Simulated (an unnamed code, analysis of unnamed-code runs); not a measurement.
# Li3VO4 (Pmn2_1): V_O (site 2), q = +1, part 2 of 2

Aim: the structure, spin and electronic states of V_O (site 2) in Li3VO4 (Pmn2_1) with charge +1. The model is a cell of 256 host atoms with 1 O taken out.

unnamed code; plane-wave PAW DFT, LDA; relaxation and single points of a defect supercell at fixed charge in a uniform background.

So far: Set-up; Relaxation, LDA.

**3. Levels and charges at this geometry**

Level of this step: plane-wave PAW DFT, LDA; single point of a charged defect supercell on the structure relaxed with LDA (unnamed code).

This run also reports how far each state near the gap is spread, and the spin density at the nuclei.

Input file qp1_M1.point/input.yaml:

```yaml
crystal:
  checkpoint: "../qp1_M1.relax_smeared.run"
  host: checkpoint
total_charge: 1
basis:
  ecutwfc: 420
  xc_grid: 2
hamiltonian:
  xc: lda
kpoints:
  mp_grid: { grid: [1, 1, 1] }
magnetization:
  spin_polarized: true
  initial_magnetization: 1
  spin_locking: { lock_magnetization: hard }
scf:
  occupations: { method: fermi_dirac, width: 0.01 }
  max_iter: 100
output:
  forces: true
  eigenvalues: true
  charged_corrections:
    epsilon: [3.32, 3.19, 3.41]
    static_epsilon: [6.21, 5.9, 7.18]
    defect_position: [0.311329, 0.493684, 0.756316]
  eigenstates: { localisation: true }
  populations: true
  efg: {}
  band_densities: [{ bands: [v1, v1] }, { bands: [c1, c1] }]
  write_density: true
  write_potential: true
  volumetric_format: npy
  elf: true
checkpoint:
  write: "../qp1_M1.point.run"
  compress: false
  write_wavefunctions: false
  write_every: 100000
```

The run is started by

```console
$ dft run input.yaml --threads 12 --pin off --max-ram 56524MiB --backend cuda --events-out ev --progress --plain --runs-dir out
```

What it wrote:

```text
crystal.checkpoint: the structure is that of <dir>, a `relax` run, at its step 7: its result, under lda at a charge of 1 e; 255 atoms read, 1 with a starting moment; this run starts in the magnetic or [...]
[...]
Crystal: 255 atoms, lattice volume = 2540.014 Å³
Basis set: ecut = 420 eV, 49591 PW (Γ), exchange–correlation on 192×216×240 points (8 copies of the dense FFT grid, shifted against one another)
[...]
SCF iter   2: F=—  HF=-181724.546970 eV  |F-HF|=—  |Δ(HF+E_count)|=    3.30e1  Δρ=2.50e-2 (↑2.50e-2 ↓2.47e-2)  dr2=6.32e1  dr2_m=1.40e-1  M=1.000 μB ∫|m|=1.149 μB  β_m=0.30  ethr=3.10e-3  ⟨swp⟩=3.0  H [...]
[...]
SCF iter   4: F=—  HF=-181712.814101 eV  |F-HF|=—  |Δ(HF+E_count)|=    3.29e0  Δρ=8.06e-3 (↑7.99e-3 ↓8.06e-3)  dr2=7.70e0  dr2_m=1.55e-2  M=1.000 μB ∫|m|=1.197 μB  β_m=0.53  ethr=1.63e-3  ⟨swp⟩=2.5  H [...]
SCF iter   5: F=—  HF=-181711.528111 eV  |F-HF|=—  |Δ(HF+E_count)|=    1.29e0  Δρ=2.50e-3 (↑2.50e-3 ↓2.25e-3)  dr2=7.40e-1  dr2_m=4.38e-3  M=1.000 μB ∫|m|=1.219 μB  β_m=0.56  ethr=5.26e-4  ⟨swp⟩=3.5   [...]
[...]
SCF 1 converged in 16 iterations: F = -181711.492792 eV  dr2 = 7.26e-8
[...]
SCF converged after 16 iterations
[...]
spilling = 0.006257 (of n_electrons = 1465.000000)
--- Band densities, each state counted as filled ---
[...]
```

Elapsed: 20 s, on 1 × NVIDIA GB200 with 12 threads of Arm Neoverse V2, shared host; peak memory 2.7 GiB.

From eigenstates.tsv, first k-point; energies on the run's zero. The participation number counts the atoms that a state is spread over, of 255; bands count from 0.

```
spin  band  energy (eV)  occupation  participation  largest share on  share
down   726        3.172        1.00           60.4               O23   0.04
down   727        3.221        1.00           58.3               O86   0.03
down   728        3.231        1.00          102.1               O23   0.02
down   729        3.237        1.00          107.3               O59   0.02
down   730        3.247        1.00           79.2              O153   0.02
down   731        3.284        1.00           98.8              O219   0.02
down   732        6.074        0.00            2.3              V110   0.66
down   733        6.935        0.00            2.0              V110   0.69
down   734        7.003        0.00            2.1              V110   0.68
down   735        7.269        0.00            4.3               V79   0.46
down   736        7.292        0.00            2.9               V79   0.57
  up   727        3.221        1.00           58.2               O86   0.03
  up   728        3.230        1.00          101.8               O23   0.02
  up   729        3.236        1.00          107.0               O59   0.02
  up   730        3.247        1.00           79.2              O153   0.02
  up   731        3.284        1.00           98.7              O219   0.02
  up   732        5.024        1.00            2.1              V110   0.68
  up   733        6.553        0.00            2.0              V110   0.69
  up   734        6.622        0.00            2.0              V110   0.68
  up   735        7.263        0.00            5.1               V79   0.41
  up   736        7.289        0.00            2.9               V79   0.58
  up   737        7.294        0.00           10.7               V79   0.20
```

Under LDA at the zone centre alone, the highest filled state is spin up, spread over 2 of 255 atoms, and the lowest empty one, 1.05 eV above it, is spin down, spread over 2 of 255 atoms.

The largest moments in the atoms' spheres: V110 0.43, O62 -0.03, O119 -0.02, O120 -0.02, O114 0.00, O52 0.00 μB.

Contact couplings A = (2/3) μ0 ge μB gN μN ρs / (2S h), for each element's most abundant magnetic isotope:

```
atom  isotope  distance from the centre (Å)  contact spin density (e/Å³)  A (MHz)
V110      51V                          1.86                         6.19   1079.8
O127      17O                          3.07                        0.106     -9.6
 V79      51V                          4.59                       0.0342      6.0
 O53      17O                          3.08                       0.0425     -3.8
 O50      17O                          3.08                       0.0424     -3.8
O114      17O                          3.10                       0.0396     -3.6
 O52      17O                          3.10                       0.0395     -3.6
Li38      7Li                          2.26                      0.00788      2.0
Li36      7Li                          2.26                      0.00787      2.0
O117      17O                          3.14                       0.0180     -1.6
```

From the caveats of place-levels on the LDA run of this state at the zone centre alone, each cut to its opening words:

- charge +1 (1 μB): its only k-point is the zone centre, where a defect's energies can be off by tenths of an eV or more
- charge +1 (1 μB): its displacements don't fall off away from the defect: farther atoms stand 0.016 Å off the host's places
- charge +1 (1 μB): it set out from the moments of a save, which an earlier run chose
- charge +1 (1 μB): flagged: stability check not made

**4. Results**

```
charge                                                                 : +1
total moment                                                           : 1.00 μB, locked in the input
energy gained in the first finished relaxation of this state as set up : 13.50 eV, from the randomly displaced start
largest displacement from the ideal sites                              : 0.60 Å
atoms nearest to the centre                                            : V 1.86, Li 2.26, Li 2.26, Li 2.54, O 2.71, O 2.83, O 2.84 Å
correction by place-levels, image charge and alignment (LDA)           : 0.19 eV
highest filled state at the first k-point                              : spin up, spread over 2 of 255 atoms
lowest empty state at the first k-point                                : 1.05 eV above it, spin down, spread over 2 of 255 atoms
largest contact hyperfine coupling                                     : 1080 MHz (51V, V110)
```

What this shows: At charge +1 the cell relaxes by 13.50 eV from its start (a figure that depends in part on that start) in its first finished relaxation; after the last one (LDA) atoms stand up to 0.60 Å from the ideal sites; at the first k-point the highest filled state is spread over 2 of 255 atoms and the lowest empty one lies 1.05 eV above it. place-levels (LDA) holds charge +1 at 1 μB, and puts (+1/0) at 2.69 eV above the valence top, with a gap of 4.10 eV. The energy fell by 13.496 eV from the randomly displaced start; against the sites as typed, Li105 ends farthest off, by 0.60 Å, once the mean shift is taken out. Against a neutral run at the same places, place-levels reads the difference in charge as narrow (1.50 Å where it is widest against the cell, wide from 2.14 Å); the carrier so read can be that of either run. Limits: LDA makes the gap too small and tends to spread out bound carriers.

[Logs are printed without paths, hosts, clocks, repeated set-up lines and the standing remarks that a program may print on its own settings, such as how far it seeks lower states.]

[Hosts, paths, dates, database ids (printed as entryN), source tags and the programs' standing remarks are cut or masked in the printed files.]

[A defect's name tells the site on which it was built; relaxed atoms can leave that site.]

[For some hosts the program warned that the k-mesh of the response run may be too coarse for force constants and the static dielectric constant; such warnings are not shown here.]
